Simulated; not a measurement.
# The hydrogen interstitial H_i (bond centre, by Cl) in KCl (Fm-3m) at charge +1, part 2 of 2

Aim: the structure, spin and electronic states of H_i (bond centre, by Cl) in KCl (Fm-3m) with charge +1. The model is a cell of 54 host atoms with 1 H put in.

Plane-wave PAW DFT, PBEsol; relaxation and single points of a defect supercell at fixed charge in a uniform background.

So far. Step 2 (Geometry, PBEsol): Among the atoms that came to bonding distance: Cl12–H55 1.57 Å (from 3.62).

## Step 3: Single point

Level of this step: plane-wave PAW DFT, PBEsol; single point of a charged defect supercell on the structure relaxed with PBEsol.

The relaxed structure is kept and the sampling changed to a 2×2×2 shifted mesh. This run also reports how far each state near the gap is spread.

The sampling is now a 2×2×2 shifted mesh.

File qp1.point/input.yaml:

```yaml
crystal:
  checkpoint: "../qp1.relax.run"
  host: checkpoint
total_charge: 1
basis:
  ecutwfc: 420
  xc_grid: 2
hamiltonian:
  xc: pbesol
kpoints:
  mp_grid: { grid: [2, 2, 2], shift: [0.5, 0.5, 0.5] }
scf:
  occupations: { method: fermi_dirac, width: 0.01 }
  max_iter: 60
output:
  forces: true
  eigenvalues: true
  charged_corrections:
    epsilon: 2.38
    static_epsilon: 5.25
    defect_position: [0.431039, 0.568961, 0.568961]
  eigenstates: { localisation: true }
  populations: true
  band_densities: [{ bands: [v1, v1] }, { bands: [c1, c1] }]
  write_density: true
  write_potential: true
  volumetric_format: npy
  elf: true
checkpoint:
  read: "../qp1.relax.run"
  write: "../qp1.point.run"
  compress: false
  write_wavefunctions: false
  write_every: 100000
```

Started as:

```sh
$ dft run input.yaml --threads 4 --pin off --max-ram 14131MiB --backend cpu --events-out ev --progress --plain --runs-dir out
```

Numbers of over 12 decimals in the logs are rounded to 6 here.

The program printed:

```text
[...]
crystal.checkpoint: the structure is that of <dir>, a `relax` run, at its step 18: its result, under pbesol at a charge of 1 e; 55 atoms read, 0 with a starting moment; crystal.structure_sha256 for this input is
[...]
Crystal: 55 atoms, lattice volume = 1642.389 Å³
Basis set: ecut = 420 eV, 32143 PW (Γ), exchange–correlation on 180×180×180 points (8 copies of the dense FFT grid, shifted against one another)
Bands: 271, of which v1, the nominal top of the filled ones, is band 216 counted from 1 (215 counted from 0)
Symmetry: 1 space group operations
[...]
k-points: 4 of 8 (time reversal used)
[...]
Stability of the state it starts from, as read at its close in the unpolarized treatment: not read negative (Ritz values of 1 − χ₀K, real part plus size of imaginary part, from 1.0 to 2.1, by its mixing steps under no symmetry)
[...]
iter 1 solved again at ethr=1.10e-7 eV; its pass at ethr=3.10e-3 eV (dr2=4.75e-4 eV) is discarded
[...]
SCF iter   4: F=-69698.055171 eV  HF=-69698.055171 eV  |F-HF|=7.52e-8  |Δ(HF+E_count)|=   2.26e-6  Δρ=1.46e-6  dr2=4.84e-8  ethr=2.31e-11  ⟨swp⟩=19.2  Hψ=9362  notcnv=0
SCF 1 converged in 4 iterations: F = -69698.055171 eV  dr2 = 4.84e-8
[...]
SCF converged after 4 iterations
Free energy (F): -69698.055171 eV
[...]
Internal energy: -69698.055171 eV  (E = F + TS)
E sigma→0 (E₀):  -69698.055171 eV
Fermi energy:    3.556658 eV
[...]
--- Forces (eV/Å), atoms counted from 1 ---
  atom   1  K      0.00028303    -0.00005038     0.00058800
  atom   2  Cl     0.00012552     0.00291988    -0.00183164
  [... 9 atoms left out ...]
  atom  12  Cl    -0.00222088     0.00003924     0.00386608
  [... 3 atoms left out ...]
  atom  16  Cl    -0.00111553    -0.00224903     0.00265810
  [... 11 atoms left out ...]
  atom  28  Cl    -0.00522770     0.00674986     0.00886941
  [... 1 atom left out ...]
  atom  30  Cl    -0.00235158     0.00041873     0.00169767
  [... 2 atoms left out ...]
  atom  33  K      0.00017031    -0.00134010     0.00005583
  atom  34  Cl    -0.00199936    -0.00024678     0.00718643
  atom  35  K     -0.00793876    -0.00130184    -0.01568418
  [... 11 atoms left out ...]
  atom  47  K     -0.00068061     0.00037087    -0.00040000
  [... 3 atoms left out ...]
  atom  51  K     -0.00208945    -0.00119940    -0.00280922
  [... 3 atoms left out ...]
  atom  55  H      0.00345474     0.00057418    -0.01002507
  max |Σ_I F_I| component: 7.81e-6 eV/Å
--- Charged-cell corrections in eV (Makov–Payne, q = +1.000 e, ε = 2.380 of the electrons, 5.250 with the ions) ---
[...]
E_corr1          = +0.740558  (monopole, q²α_M/2εL)
  F Makov-Payne    = n/a  (the rows are of the electrons' constant alone; dft place-levels tells what screens the charge)
[...]
--- Band table (eV) ---
[...]
[... further k-points left out ...]
--- Löwdin populations: 55 sites ---
  site symbol       q [e]
     0      K      8.2381
     1     Cl      7.6968
  [... 9 atoms left out ...]
    11     Cl      7.4086
  [... 3 atoms left out ...]
    15     Cl      7.6973
  [... 11 atoms left out ...]
    27     Cl      7.4101
  [... 1 atom left out ...]
    29     Cl      7.6973
  [... 2 atoms left out ...]
    32      K      8.2376
    33     Cl      7.6959
    34      K      8.2314
  [... 11 atoms left out ...]
    46      K      8.2374
  [... 3 atoms left out ...]
    50      K      8.2284
  [... 3 atoms left out ...]
    54      H      0.8016
  spilling = 0.003715 (of n_electrons = 432.000000)
--- Band densities, each state counted as filled ---
  window                                       electrons  max residual (eV)  cut levels
  bands: [v1, v1]                               2.000000            9.5e-10           0
  bands: [c1, c1]                               2.000000             2.3e-4           0
```

Elapsed: 1.9 min, on 4 threads of Arm Neoverse V2, shared host; peak memory 7.2 GiB.

Under PBEsol at a 2×2×2 shifted mesh the largest force component on this structure is 0.02 eV/Å.

From eigenstates.tsv, first k-point; energies on the run's zero. The participation number counts the atoms that a state is spread over, of 55; bands count from 0.

```
spin  band  energy (eV)  occupation  participation  largest share on  share
both   210        0.845        2.00           20.5              Cl44   0.10
both   211        0.846        2.00           20.6              Cl48   0.07
both   212        0.874        2.00           12.4              Cl42   0.13
both   213        0.916        2.00           24.0              Cl36   0.08
both   214        0.977        2.00           25.0              Cl36   0.07
both   215        0.987        2.00           22.3              Cl42   0.07
both   216        6.122        0.00           36.1              Cl28   0.07
both   217        6.825        0.00           16.3              Cl28   0.13
both   218        7.449        0.00           51.7              Cl28   0.03
both   219        7.589        0.00           25.6              Cl12   0.08
both   220        7.638        0.00           52.9               K23   0.03
```

Under PBEsol at the first k-point of a 2×2×2 shifted mesh, the highest filled state is spread over 22 of 55 atoms, and the lowest empty one, 5.14 eV above it, is spread over 36 of 55 atoms.

Valence electrons by atom (Löwdin), nearest atoms first, with the excess over far atoms of the same element, which can also hold differences between inequivalent host sites (the log counts sites from 0):

```
atom  distance from the centre (Å)  electrons  excess
Cl28                          0.95      7.410  -0.286
 H55                          1.56      0.802       -
 K35                          2.19      8.231  -0.006
Cl12                          2.98      7.409  -0.288
 K47                          3.44      8.237   0.001
 K33                          3.44      8.238   0.001
 K51                          3.48      8.228  -0.008
Cl30                          3.60      7.697   0.001
```

Smooth density of the highest filled band in the bc plane at fractional x = 0.431, through the centre, with atoms of Cl within 0.45 Å of it.

Values in units of 1e-2 Å⁻³, 13 rows by 16 columns, each cell a mean:
```
0.0 0.1 0.3 0.1 0.0 0.0 0.1 0.3 0.2 0.0 0.0 0.1 0.3 0.4 0.1 0.0
0.0 0.2 1.2 1.1 0.1 0.0 0.1 0.6 1.4 0.5 0.0 0.0 0.5 2.0 1.2 0.1
0.0 0.0 0.1 0.3 0.2 0.0 0.0 0.1 0.2 0.3 0.1 0.0 0.1 0.2 0.5 0.2
0.0 0.0 0.0 0.0 0.0 0.0 0.0 0.0 0.0 0.0 0.0 0.0 0.0 0.0 0.0 0.0
0.0 0.0 0.0 0.0 0.0 0.0 0.0 0.0 0.0 0.0 0.0 0.0 0.0 0.0 0.0 0.0
0.0 0.1 0.2 0.1 0.0 0.0 0.0 0.0 0.0 0.0 0.0 0.0 0.1 0.2 0.2 0.0
0.0 0.0 0.1 0.2 0.1 0.0 0.0 0.0 0.0 0.0 0.0 0.0 0.0 0.1 0.3 0.1
0.0 0.0 0.0 0.0 0.0 0.0 0.0 0.0 0.0 0.0 0.0 0.0 0.0 0.0 0.0 0.0
0.0 0.0 0.1 0.0 0.0 0.0 0.0 0.1 0.0 0.0 0.0 0.0 0.0 0.0 0.0 0.0
0.0 0.2 0.9 0.5 0.0 0.0 0.1 0.6 0.7 0.1 0.0 0.0 0.4 0.8 0.3 0.0
0.0 0.1 1.0 1.5 0.3 0.0 0.0 0.5 1.2 0.6 0.1 0.0 0.2 1.1 0.9 0.1
0.0 0.0 0.0 0.1 0.1 0.0 0.0 0.0 0.0 0.1 0.1 0.0 0.0 0.0 0.1 0.1
0.0 0.0 0.0 0.0 0.0 0.0 0.0 0.0 0.0 0.0 0.0 0.0 0.0 0.0 0.0 0.0
```
Columns run along b (13.2 Å), rows up along c (13.2 Å). Atoms in or near the plane, at fractional coordinates: Cl at (0.50, 0.55).

Smooth density of the lowest empty band in the bc plane at fractional x = 0.431, through the centre, with atoms of Cl within 0.45 Å of it.

Ten steps, logarithmic in the rise over the least value, from '0' (0.000 Å⁻³) to '9' (0.054 Å⁻³), each cell a mean:
```
0111111111221111111111000010000000000
0110000001111111000001100000000000000
1110001100111111001100011110000100001
1111001220011221001220011111000110001
1111100110012222210010001121110000001
1122211000012333322100001222211000001
1122221111122334443321111222222110001
1122222111122333333332111112222111000
0111111110011111343211110011111111000
0111000000001103798872011000000001100
1111000000111112799997301111000000011
1111000110012221268887302222100110001
1111100000012233322332112333210000001
1111111000012233344333344433321100001
1111111110111223344444544443322211011
1111111111011122233444444433222111000
0011000110000111111233333332111111000
0000000000000010000001222221000000000
1100000000011111002210011111012210011
1111001110011111100121001111001210011
1111100000001122221100001111100000111
2221111000011122222211011111111001112
2222111111111122222221111111111111111
1111111122222222222211111111111111011
```
Columns run along b (13.2 Å), rows up along c (13.2 Å). Atoms in or near the plane, at fractional coordinates: Cl at (0.50, 0.55).

Electrostatic potential energy in the bc plane at fractional x = 0.431, through the centre, with atoms of Cl within 0.45 Å of it. With pseudopotentials it is smooth inside the atoms' cores, unlike the true potential.

Values in eV, 13 rows by 16 columns, each cell a mean:
```
 3.4  6.6  6.5  5.5 -0.6 -1.1  5.4  6.7  6.3  3.8  0.7  4.6  6.7  6.4  4.8  0.8
 5.4  6.1 -2.0 -1.5  5.5  4.4  5.7  3.2 -4.7  3.7  5.5  5.7  5.3 -3.9  1.5  5.8
 7.2  7.2  4.7 -0.5  5.9  7.3  7.1  6.9  1.0  2.4  7.1  7.1  7.3  3.4  1.3  6.9
 6.6  6.9  6.2  5.0  5.7  7.0  7.0  7.1  6.9  5.6  5.1  6.1  6.9  6.7  5.4  5.4
 3.7  6.6  6.2  2.9  0.2  4.4  5.2  0.7  3.6  4.6  0.5  2.3  6.2  6.6  4.1  0.3
 3.9  5.9  3.0  3.6  3.4  4.0  4.5 -7.1 -8.0  1.6  4.2  3.3  5.1  2.6  4.7  4.1
 6.9  7.1  3.2 -0.7  6.0  6.6  6.6  3.2 -4.4 -0.2  6.6  6.5  6.7  1.9  0.2  6.7
 7.3  7.5  7.2  6.0  6.2  7.0  7.1  7.0  6.1  5.5  6.4  7.0  7.2  6.9  5.8  6.5
 4.9  7.2  7.2  5.1  1.8  3.8  6.8  7.3  6.2  3.5  3.3  6.1  7.4  6.9  4.2  1.7
 2.6  6.1  5.1  5.4  3.0  1.6  5.6  4.8  3.5  5.0  2.8  5.0  5.5  3.1  5.2  1.9
 5.9  6.5  1.1 -3.1  5.8  6.0  6.4  3.9 -6.2  2.7  6.6  6.4  5.7 -4.8 -0.3  6.5
 7.3  7.3  6.9  4.6  6.1  7.3  7.2  7.3  5.6  5.4  7.2  7.3  7.4  6.2  4.9  7.0
 6.1  7.2  6.9  4.7  1.9  4.5  6.9  7.2  6.1  3.8  4.2  6.5  7.3  6.6  4.3  3.7
```
Columns run along b (13.2 Å; values clipped at the 3rd and 97th percentile), rows up along c (13.2 Å). Atoms in or near the plane, at fractional coordinates: Cl at (0.50, 0.55).

From the caveats of place-levels on the PBEsol run of this state at a 2×2×2 shifted mesh, each cut to its opening words:

- charge +1: it parts from the run at its places by a charge that spreads by about 4.2 Å along one vector (1.9 Å or more is wide), by its potential at epsilon 2.38, taken [...]
- charge +1: the far atoms show a dipole or second moment of the defect's charge, for which the correction takes or leaves out 0.116 eV: further moments aren't read, and [...]
- charge +1: its displacements don't fall off away from the defect: farther atoms stand 0.055 Å off the host's places

## Step 4: Outcome

```
charge                                                                 : +1
total moment                                                           : none, the run has no spin polarisation
energy gained in the first finished relaxation of this state as set up : 1.81 eV, from the start as set up
largest displacement from the places given at the start                : 1.56 Å
neighbours of H55                                                      : Cl 1.57, Cl 1.57, K 2.68, K 2.69, Cl 3.81, Cl 3.82, Cl 3.82, Cl 3.83, K 3.85, K 3.85, K 3.86, K 3.86 Å
highest filled state at the first k-point                              : spread over 22 of 55 atoms
lowest empty state at the first k-point                                : 5.14 eV above it, spread over 36 of 55 atoms
```

**Reading.** At charge +1 the cell relaxes by 1.81 eV from its start (a figure that depends in part on that start) in its first finished relaxation; after the last one (PBEsol) atoms stand up to 1.56 Å from the places given at the start; at the first k-point the highest filled state is spread over 22 of 55 atoms and the lowest empty one lies 5.14 eV above it. place-levels (PBEsol) holds charge +1 at 0 μB, and puts (+1/0) at 3.45 eV (no change of the lowest state) above the valence top, with a gap of 5.10 eV. The energy fell by 1.810 eV from the randomly displaced start; against the sites as typed, H55 ends farthest off, by 1.56 Å, once the mean shift is taken out. H55 ends 1.56 Å from where it was put, so the defect's name tells the start alone. Against a neutral run at the same places, place-levels reads the difference in charge as wide (4.18 Å where it is widest against the cell, wide from 1.87 Å); the carrier so read can be that of either run. Keep in mind: PBEsol makes the gap too small and tends to spread out bound carriers.

[Logs are printed without paths, hosts, clocks, repeated set-up lines and the standing remarks that a program may print on its own settings, such as how far it seeks lower states.]

[Hosts, paths, dates, database ids (printed as entryN), source tags and the programs' standing remarks are cut or masked in the printed files.]

[A defect's name tells the site on which it was built; relaxed atoms can leave that site.]

[For some hosts the program warned that the k-mesh of the response run may be too coarse for force constants and the static dielectric constant; such warnings are not shown here.]
